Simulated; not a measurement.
# Mg3Cd: unfolded bands

Aim: the bands of Mg3Cd unfolded onto the small cell's zone, to see what the superstructure does to them. Spin–orbit coupling is left out of the bands unless a step names it.

Main program and level: unnamed code; DFT, LDA, plane-wave PAW, default files, scalar-relativistic.

**1. Set-up**

It takes space group P6_3/mmc (No. 194, hexagonal). The conventional cell has a = 6.313 Å, b = 6.313 Å, c = 5.074 Å, α = 90.00°, β = 90.00°, γ = 120.00°. Nearest to Cd lie 12 Mg at 3.12 to 3.16 Å. Nearest to Mg lie 4 Cd at 3.12 to 3.16 Å and 8 Mg at 3.13 to 3.16 Å. Farther neighbours are not listed.

As a file:

```cif
data_structure
_symmetry_space_group_name_H-M 'P 1'
_symmetry_Int_Tables_number 1
_cell_length_a 6.3130
_cell_length_b 6.3130
_cell_length_c 5.0740
_cell_angle_alpha 90.000
_cell_angle_beta 90.000
_cell_angle_gamma 120.000
_cell_volume 175.13
loop_
_atom_site_label
_atom_site_type_symbol
_atom_site_fract_x
_atom_site_fract_y
_atom_site_fract_z
_atom_site_occupancy
Cd1 Cd 0.66667 0.33333 0.75000 1
Cd2 Cd 0.33333 0.66667 0.25000 1
Mg3 Mg 0.66600 0.83300 0.75000 1
Mg4 Mg 0.83300 0.16700 0.25000 1
Mg5 Mg 0.16700 0.33400 0.75000 1
Mg6 Mg 0.33400 0.16700 0.25000 1
Mg7 Mg 0.16700 0.83300 0.75000 1
Mg8 Mg 0.83300 0.66600 0.25000 1
```

**2. Unfolding onto the small cell**

The supercell folds the bands of 4 small cells together. Projecting each state on the small cell's wave vectors undoes that and gives the initial-state part of what angle-resolved photoemission maps, without matrix elements.

File input.yaml:

```yaml
crystal:
  lattice:
    - [6.313, 0.0, 0.0]
    - [-3.1565, 5.4672183741, 0.0]
    - [0.0, 0.0, 5.074]
  atoms:
    - { symbol: Cd, position: [0.6666666667, 0.3333333333, 0.75] }
    - { symbol: Cd, position: [0.3333333333, 0.6666666667, 0.25] }
    - { symbol: Mg, position: [0.6659999999, 0.833, 0.75] }
    - { symbol: Mg, position: [0.833, 0.1670000001, 0.25] }
    - { symbol: Mg, position: [0.1670000001, 0.3340000001, 0.75] }
    - { symbol: Mg, position: [0.3340000001, 0.1670000001, 0.25] }
    - { symbol: Mg, position: [0.1670000001, 0.833, 0.75] }
    - { symbol: Mg, position: [0.833, 0.6659999999, 0.25] }
kpoints:
  mp_grid: { grid: [6, 6, 8] }
  band_path:
    path:
      - [[0.0, 0.0, 0.0], [0.5, 0.0, 0.0], [0.333333, 0.333333, 0.0], [0.0, 0.0, 0.0], [0.0, 0.0, 0.5], [0.5, 0.0, 0.5], [0.333333, 0.333333, 0.5], [0.0, 0.0, 0.5]]
      - [[0.5, 0.0, 0.5], [0.5, 0.0, 0.0]]
      - [[0.333333, 0.333333, 0.5], [0.333333, 0.333333, 0.0]]
    npoints: 5
scf:
  occupations: { method: fermi_dirac, width: 0.05 }
  n_extra_bands: 11
hamiltonian:
  xc: lda
  pseudopotentials: { kind: paw }
output:
  forces: true
  stress: true
  dos:
    projected: true
    de: 0.05
    e_range: [-30, 12]
    nscf_kmesh: { grid: [12, 12, 10] }
  fatbands: true
  eigenstates:
    kpoints:
      - [0.0, 0.0, 0.0]
      - [0.08333333, 0.0, 0.0]
      - [0.16666667, 0.0, 0.0]
      - [0.25, 0.0, 0.0]
      - [0.33333333, 0.0, 0.0]
      - [0.41666667, 0.0, 0.0]
      # [... 46 more points ...]
      - [-0.27777833, -0.444445, 0.5]
      - [-0.333334, -0.333334, 0.5]
    e_range: [-9.0, 4.0]
    unfold: { supercell_matrix: [[2, 0, 0], [0, 2, 0], [0, 0, 1]] }
  write_density: true
  write_potential: true
  elf: true
  volumetric_format: npy
```

Command:

```bash
> dft run input.yaml --threads 4 --pin off --max-ram 10240MiB --backend cpu --events-out ev --progress --plain --runs-dir out
```

Numbers of over 12 decimals in the logs are rounded to 6 here.

What it wrote:

```text
scf.n_extra_bands = 11 over 50 filled bands (N_el = 100.0): the run solves 61 bands
Engine: dft, aarch64-unknown-linux-gnu
Pseudopotentials: kind: paw
Pseudopotential: Cd, paw, valence charge 20, recommended cutoff 420 eV (normal), Cd.paw
Pseudopotential: Mg, paw, valence charge 10, recommended cutoff 420 eV (normal), Mg.paw
Functional definition: SPW92
  exchange = slater_x
  correlation = pw_c
Crystal: 8 atoms, lattice volume = 175.127 Å³
Basis set: ecut = 420 eV, 3437 PW (Γ)
Bands: 61, of which v1, the nominal top of the filled ones, is band 50 counted from 1 (49 counted from 0)
Symmetry: 24 space group operations
Space group: P63/mmc (ITA 194), of the structure as read, at distance tolerance 5.6e-5 Å
k-points: 35 of 288
Non-local potential: Cd, projectors of the file, l = 0: 3, l = 1: 2, l = 2: 2, l = 3: 1
Non-local potential: Mg, projectors of the file, l = 0: 3, l = 1: 2, l = 2: 1
PAW form: soft (Blöchl's): semilocal exchange-correlation on the pseudo side does not see the compensation charge
PAW frozen core: Cd, regenerated for the run's functional, and the local potential with it (the file was generated under x = pbe(κ = 0.804, μ = 0.219515), c = pbe(β = 0.066725))
PAW frozen core: Mg, regenerated for the run's functional, and the local potential with it (the file was generated under x = pbe(κ = 0.804, μ = 0.219515), c = pbe(β = 0.066725))
PAW one-centre angular grid: Cd, 590 points (default); XC on 64 Gauss nodes
PAW one-centre angular grid: Mg, 110 points (default); XC on 64 Gauss nodes
Initial density: superposition of atomic densities (neutral atoms: chi_scale 0, normalization atom), corrected by the library's trained network
Initial wavefunctions: pseudopotential atomic-orbital guess
Functional: x = slater, c = lda
SCF iter   1: F=—  HF=-27646.036586 eV  |F-HF|=—  |Δ(HF+E_count)|=         —  Δρ=7.34e-3  dr2=4.65e-2  ethr=1.77e-3  ⟨swp⟩=8.1  Hψ=8455  notcnv=0  defer=18
preconditioner: auto → Kerker (q_TF=auto, 2.485 Å⁻¹)  [metal: Δε(μ)=0.010 eV  Ē_g=9.264 eV  σ=0.050 eV  W_gap=0.05  n_scr=46 (ndim 8)  ℏωp=16.8 eV  f_vac=0.000  D(μ)=3.47/eV (n_scr^D=20)]
SCF iter   2: F=—  HF=-27646.006908 eV  |F-HF|=—  |Δ(HF+E_count)|=   2.97e-2  Δρ=2.75e-3  dr2=9.37e-3  ethr=4.65e-5  ⟨swp⟩=2.0  Hψ=4454  notcnv=0  defer=96
SCF iter   3: F=—  HF=-27646.004345 eV  |F-HF|=—  |Δ(HF+E_count)|=   2.56e-3  Δρ=8.85e-4  dr2=1.99e-3  ethr=9.37e-6  ⟨swp⟩=2.3  Hψ=3407  notcnv=0  defer=96
SCF iter   4: F=—  HF=-27646.004084 eV  |F-HF|=—  |Δ(HF+E_count)|=   2.62e-4  Δρ=2.16e-4  dr2=1.47e-4  ethr=1.99e-6  ⟨swp⟩=2.0  Hψ=2282  notcnv=0  defer=96
SCF iter   5: F=—  HF=-27646.004034 eV  |F-HF|=—  |Δ(HF+E_count)|=   4.98e-5  Δρ=8.02e-5  dr2=5.78e-6  ethr=1.47e-7  ⟨swp⟩=2.0  Hψ=2676  notcnv=0  defer=96
SCF iter   6: F=—  HF=-27646.004011 eV  |F-HF|=—  |Δ(HF+E_count)|=   2.30e-5  Δρ=1.00e-5  dr2=2.27e-7  ethr=5.78e-9  ⟨swp⟩=2.0  Hψ=3521  notcnv=0  defer=96
SCF iter   7: F=-27646.004011 eV  HF=-27646.004011 eV  |F-HF|=4.29e-9  |Δ(HF+E_count)|=   1.51e-9  Δρ=2.70e-6  dr2=1.73e-8  ethr=1.00e-10  ⟨swp⟩=13.0  Hψ=13426  notcnv=0
SCF 1 converged in 7 iterations: F = -27646.004011 eV  dr2 = 1.73e-8
  greatest PAW one-centre occupation: 1.000 electrons in one spin orbital (limit 2), on the Cd atom at site 1 (counted from 0), in its partial waves of l = 0
NSCF: frozen V_eff on 48 k-points
NSCF: frozen V_eff on 114 k-points
[...]
SCF converged after 7 iterations
Free energy (F): -27646.004011 eV
Harris-Foulkes:  -27646.004011 eV  (|F-HF|=4.29e-9)
Internal energy: -27645.975806 eV  (E = F + TS)
E sigma→0 (E₀):  -27645.989908 eV
Entropy (-TS):   -0.028205 eV (-3.526 meV/atom)
Fermi energy:    7.873150 eV
--- Per-component energies (eV) ---
  E_band       = -3058.676312
  E_kinetic    = 1462.150611
  E_local      = -16536.836536  (includes V_loc(G=0)·N_el)
  E_nonlocal   = 655.917071
  E_hartree    = 6637.702250
  E_xc         = -522.422763
  E_vxc        = -665.580164  (∫ρ·V_xc dr)
  E_paw        = -9518.690925  (= ΣΔE_a)
  E_vpaw       = -1249.731707  (= ΣTr[D̂ρ^β])
  E_aug_tail   = 0.000020  (compensation charges beyond the density's cutoff)
  E_ewald      = -9826.231546
  E_core_change = 2.436014  (= ΣΔE_core)
  E_smearing   = -0.028205  (= −TS)
  E_closure    = -0.000000  (closes the sum)
  Σ components = -27646.004011   (vs F -27646.004011, Δ=0.00e0)
--- Forces (eV/Å), atoms counted from 1 ---
  atom   1  Cd    -0.00000000    -0.00000000     0.00000000
  atom   2  Cd    -0.00000000     0.00000000     0.00000000
  atom   3  Mg    -0.10122695    -0.05844341     0.00000000
  atom   4  Mg    -0.10122695     0.05844341     0.00000000
  atom   5  Mg    -0.00000000     0.11688681     0.00000000
  atom   6  Mg     0.10122695     0.05844341     0.00000000
  atom   7  Mg     0.10122695    -0.05844341     0.00000000
  atom   8  Mg     0.00000000    -0.11688681     0.00000000
  max |Σ_I F_I| component: 1.39e-17 eV/Å
--- Stress (GPa, compression-positive) ---
       -3.151487       0.000000       0.000000
        0.000000      -3.151487       0.000000
        0.000000       0.000000      -3.482084
  P = ⅓ Tr σ = -3.2617 GPa (-32.617 kbar)
--- Band table (eV; the first three rows and the last of 35) ---
  k-point 0: bands = [... 46 lower, 5.5792, 5.8579, 5.8579, 6.0865, 7.0725, 10.3733, 10.8873, 10.8898, ... 7 higher]
  k-point 1: bands = [... 46 lower, 5.6724, 5.6724, 5.9378, 5.9378, 8.1289, 9.3971, 9.6613, 10.1894, ... 7 higher]
  k-point 2: bands = [... 46 lower, 5.9416, 5.9416, 6.1674, 6.1674, 8.1956, 8.5150, 9.2190, 9.2190, ... 7 higher]
  k-point 34: bands = [... 46 lower, 3.9302, 3.9302, 8.1033, 8.1033, 8.7465, 8.7465, 9.3465, 9.3465, ... 7 higher]
```

Elapsed: 29 s, on 4 threads of Arm Neoverse V1, shared host; peak memory 0.95 GiB; 1.9 min of CPU time.

Reading the cycles: dr2 is the Hartree energy of the density residual (eV), the measure of convergence; HF is the Harris–Foulkes estimate of the energy, which meets the free energy F at convergence.

Numbers from this step:

```yaml
free_energy: -27646.0040 eV
energy_at_zero_smearing: -27645.9899 eV
smearing_term_ts: 0.02821 eV
fermi_energy: 7.873 eV
symmetry_operations: 24
pressure: -3.262 GPa
zero_of_energy: Fermi level
share_of_occupied_states_in_no_projected_shell: 0.1221 of the occupied states in the window
dos_at_the_fermi_level: 2.432 states/eV/cell
```

A(k,E), total over k along the path and E. Zero: Fermi level.

Ten even steps from '_' (0.00 eV⁻¹) to '@' (2.88 eV⁻¹), each cell a mean:
```
________----..__..____--..__________::__________::::____..++
________..--____..____++--__________..____________..______++
________::..______....++++..________..____________==__..__**
______..**..______..==..::--________..____________::--..==%%
____..==::________::--..__==::____..________________==--##%%
..::::==__::______----____::==::::..________________..**##..
--..++..__________##________----::..________________**@@==__
::++::____......==--::______..==--..______________..**::____
--..________--==++__..________..----______________::::______
____________--++____::____________....____________==________
____________..________..________________________::::________
__________....________..__________....__________==..________
__________::__________::____________..________::==__________
________....____________::__________..________==..__________
________..______________::____________::____::==____________
________::________________..__________::__--##..____________
______::__________________::____________@@%%..______________
____..::__________________..::________--..__________________
__..--______________________::--____::::____________________
++==__________________________--++++--______________________
..______________________________....________________________
@@@@@@@@@@@@@@@@@@@@@@@@@@@@@@@@@@@@@@@@@@@@@@@@@@@@@@@@@@@@
```
Columns: k along the path (Å⁻¹) from 0 to 5.57 (not evenly spaced); rows upwards: E (eV) from -8.76 to 2.16.

Electronic bands along the path, in eV, zero at the Fermi level; # counts the bands kept:

```csv
point,#15,#16,#17,#18,#19,#20,#21,#22
Γ,-2.35,-2.08,-2.08,-1.85,-0.86,2.44,2.95,2.96
0.40 of the way,-1.64,-1.63,-0.99,-0.70,-0.12,1.38,1.99,2.02
M,-0.66,-0.40,-0.21,-0.05,0.95,1.22,1.26,1.55
0.40 of the way,-0.59,-0.34,-0.23,-0.06,0.39,0.64,0.99,1.30
K,-0.94,-0.62,-0.21,-0.21,0.09,0.27,0.54,0.54
0.60 of the way,-2.13,-1.56,-0.89,-0.10,-0.02,1.40,1.46,2.02
Γ,-2.35,-2.08,-2.08,-1.85,-0.86,2.44,2.95,2.96
0.40 of the way,-2.12,-2.12,-1.88,-1.88,0.72,0.98,1.18,1.66
A,-1.28,-1.28,-1.28,-1.28,-1.14,-1.14,0.06,0.06
0.60 of the way,-2.10,-2.10,-1.84,-1.84,0.78,0.78,1.45,1.45
L,-2.30,-2.30,-2.02,-2.02,2.12,2.12,3.03,3.03
0.40 of the way,-3.09,-3.09,-1.12,-1.12,1.58,1.58,2.29,2.29
H,-4.00,-4.00,0.17,0.17,0.81,0.81,1.41,1.41
0.60 of the way,-2.46,-2.46,-1.02,-1.02,-0.26,-0.26,1.37,1.37
A,-1.28,-1.28,-1.28,-1.28,-1.14,-1.14,0.06,0.06
jump to L,-2.30,-2.30,-2.02,-2.02,2.12,2.12,3.03,3.03
0.60 of the way,-2.39,-2.33,-0.14,0.07,1.28,1.38,1.98,2.04
M,-0.66,-0.40,-0.21,-0.05,0.95,1.22,1.26,1.55
jump to H,-4.00,-4.00,0.17,0.17,0.81,0.81,1.41,1.41
0.40 of the way,-3.03,-2.62,-0.27,-0.27,-0.10,2.11,2.29,2.29
K,-0.94,-0.62,-0.21,-0.21,0.09,0.27,0.54,0.54
```

Of the projections kept (Cd s, Cd d, Mg s, not projected), the largest for each band there; the rest of the weight can lie on other orbitals:

```csv
point,#15,#16,#17,#18,#19,#20,#21,#22
Γ,Mg s 0.58,Mg s 0.86,Mg s 0.86,not projected 1.00,Mg s 0.92,not projected 1.00,not projected 1.00,not projected 1.00
M,not projected 1.00,not projected 1.00,Mg s 0.61,Mg s 0.55,not projected 0.96,not projected 0.90,not projected 0.74,not projected 1.00
K,Mg s 0.43,not projected 1.00,not projected 1.00,not projected 1.00,not projected 1.00,Mg s 0.69,Mg s 0.64,Mg s 0.64
Γ,Mg s 0.58,Mg s 0.86,Mg s 0.86,not projected 1.00,Mg s 0.92,not projected 1.00,not projected 1.00,not projected 1.00
A,not projected 0.96,not projected 0.96,not projected 0.96,not projected 0.96,not projected 0.78,not projected 0.78,Mg s 0.90,Mg s 0.90
L,Mg s 0.52,Mg s 0.52,Mg s 0.71,Mg s 0.71,not projected 0.97,not projected 0.97,not projected 1.00,not projected 1.00
```

Peaks of A(k,E) at the labelled points: for each region the eleven nearest the zero at most, each over 6 % of that point's highest, and the highest may be left out; weight and spread sum the levels within three half widths or 0.3 eV, so near peaks share levels. Peaks of the spectral function:

```csv
point,weight on,E (eV),A (1/eV),weight near the peak,rms spread of levels (eV)
Γ,total,-7.64,3.186,0.984,0
Γ,total,-3.34,0.498,0.149,0
Γ,total,-1.84,3.184,1.022,0.04
Γ,total,-0.86,2.588,0.802,0
M,total,-3.34,0.952,0.284,0
M,total,-2.36,2.738,1.647,0.166
M,total,-2.08,2.403,1.321,0.141
K,total,-0.94,5.532,1.651,0
K,total,-0.62,3.519,0.958,0
K,total,0.54,0.996,0.302,0.039
A,total,-6.14,6.135,1.932,0
L,total,-1.58,2.616,1.977,0.142
L,total,-1.28,5.167,1.986,0.066
L,total,0.06,4.176,1.299,0
H,total,0.18,6.245,1.922,0
H,total,0.82,6.288,1.887,0
H,total,1.42,6.13,1.872,0
```

The DOS has structure finer than the step of the table below, so its rows give means over 0.5 eV, whole bins alone (the curve runs from -10.4 to 3.73 eV). Peaks (eV: height): total -8.78: 154; Cd 4d -8.78: 153; Mg 3s -5.08: 1.19, -4.38: 1.59, -3.17: 1.82, 0.62: 1.02; Mg 3p* 3.12: 2.93; Cd 5s -5.08: 1.12, -3.98: 0.673.

* holds the states left over by the projection beside any projected weight of its own, shared among the starred shells. DOS against E, zero at the Fermi level; means over each step; values in states/eV/cell:

```csv
E (eV),total,Cd 4d,Mg 3s,Mg 3p*,Cd 5s,Cd 5p*
-9.5,0,0,0,0,0,0
-9.0,25.1,24.8,0.203,0.0262,0.0129,0.00880
-8.5,14.9,14.8,0.0657,0.0151,0.00650,0.00507
-8.0,0,0,6.2e-5,0,2.6e-5,0
-7.5,0.358,5.3e-4,0.249,2.5e-4,0.108,1.8e-4
-7.0,0.904,0.00428,0.611,0.00120,0.287,9.5e-4
-6.5,1.28,0.0104,0.811,0.00343,0.456,0.00216
-6.0,1.39,0.0124,0.857,0.00767,0.511,0.00399
-5.5,1.69,0.0173,0.964,0.0177,0.681,0.00759
-5.0,1.99,0.0230,1.02,0.0361,0.898,0.0136
-4.5,1.65,0.0166,1.05,0.0506,0.513,0.0187
-4.0,2.21,0.0206,1.42,0.103,0.628,0.0368
-3.5,2.05,0.0194,1.40,0.154,0.429,0.0533
-3.0,2.55,0.0220,1.69,0.292,0.447,0.0993
-2.5,2.73,0.0222,1.64,0.475,0.432,0.160
-2.0,2.64,0.0187,1.37,0.682,0.345,0.228
-1.5,3.20,0.0183,1.31,1.18,0.296,0.395
-1.0,3.20,0.0138,0.987,1.48,0.230,0.493
-0.5,2.86,0.0117,0.787,1.40,0.195,0.467
0.0,2.68,0.0110,0.711,1.32,0.201,0.439
0.5,3.18,0.0155,0.965,1.50,0.202,0.499
1.0,3.60,0.0138,0.890,1.91,0.147,0.637
1.5,3.68,0.0117,0.750,2.10,0.112,0.701
2.0,3.57,0.00968,0.727,2.05,0.105,0.683
2.5,4.13,0.00881,0.711,2.48,0.114,0.825
3.0,4.15,0.00618,0.446,2.70,0.0988,0.899
```

This run's widths, added to any smearing of the DOS itself: Gaussian 0.15 eV, Lorentzian 0.2 eV plus 0.03 an eV of depth. Intensity against binding energy, zero at the Fermi level; values in % of the maximum within 13 eV:

```csv
binding energy (eV),21.2 eV,60 eV,900 eV,1486.7 eV,5414.7 eV
-1.0,0.153,0.0735,0.0828,0.0875,0.151
-0.5,0.250,0.0915,0.108,0.117,0.233
0.0,1.29,0.226,0.318,0.371,1.07
0.5,2.57,0.391,0.579,0.683,2.05
1.0,3.01,0.457,0.692,0.817,2.46
1.5,3.31,0.516,0.822,0.970,2.93
2.0,3.12,0.518,0.860,1.02,3.12
2.5,3.33,0.572,0.976,1.16,3.59
3.0,3.26,0.591,1.01,1.20,3.69
3.5,2.82,0.573,0.963,1.14,3.53
4.0,2.77,0.622,1.06,1.27,4.14
4.5,2.30,0.620,1.00,1.19,3.75
5.0,2.29,0.731,1.20,1.44,4.82
5.5,2.28,0.829,1.23,1.44,4.29
6.0,2.29,0.995,1.33,1.49,3.76
6.5,2.48,1.33,1.62,1.75,3.67
7.0,2.86,1.99,2.19,2.28,3.59
7.5,4.05,3.62,3.71,3.76,4.39
8.0,9.42,9.30,9.33,9.34,9.52
8.5,48.5,48.4,48.5,48.5,48.5
9.0,60.8,60.7,60.7,60.8,60.8
9.5,10.8,10.7,10.7,10.7,10.8
10.0,3.92,3.89,3.90,3.90,3.93
```

Maxima picked by a test of local sharpness, so broad peaks and shoulders can be missing; peaks within 0.45 eV of a curve's cut are left out. Valence peaks, by row:

```csv
photon energy (eV),binding energy (eV),height (% of the maximum within 13 eV),main shell,its share (%)
21.2,8.8,100,Cd 4d,99.63
60,8.8,100,Cd 4d,99.96
900,8.8,100,Cd 4d,99.92
1487,8.8,100,Cd 4d,99.9
5415,8.8,100,Cd 4d,99.69
5415,5.1,4.97,Cd 5s,71.24
```

(Part 1 of 2 ends here.)

[Logs are printed without paths, hosts, clocks, repeated set-up lines and the standing remarks that a program may print on its own settings, such as how far it seeks lower states.]

[Hosts, paths, dates, database ids (printed as entryN), source tags and the programs' standing remarks are cut or masked in the printed files.]

[Maps of the electrostatic potential energy from the program leave out the sawtooth potential of an applied field or a dipole correction, so their vacuum need not be flat; work functions include it.]
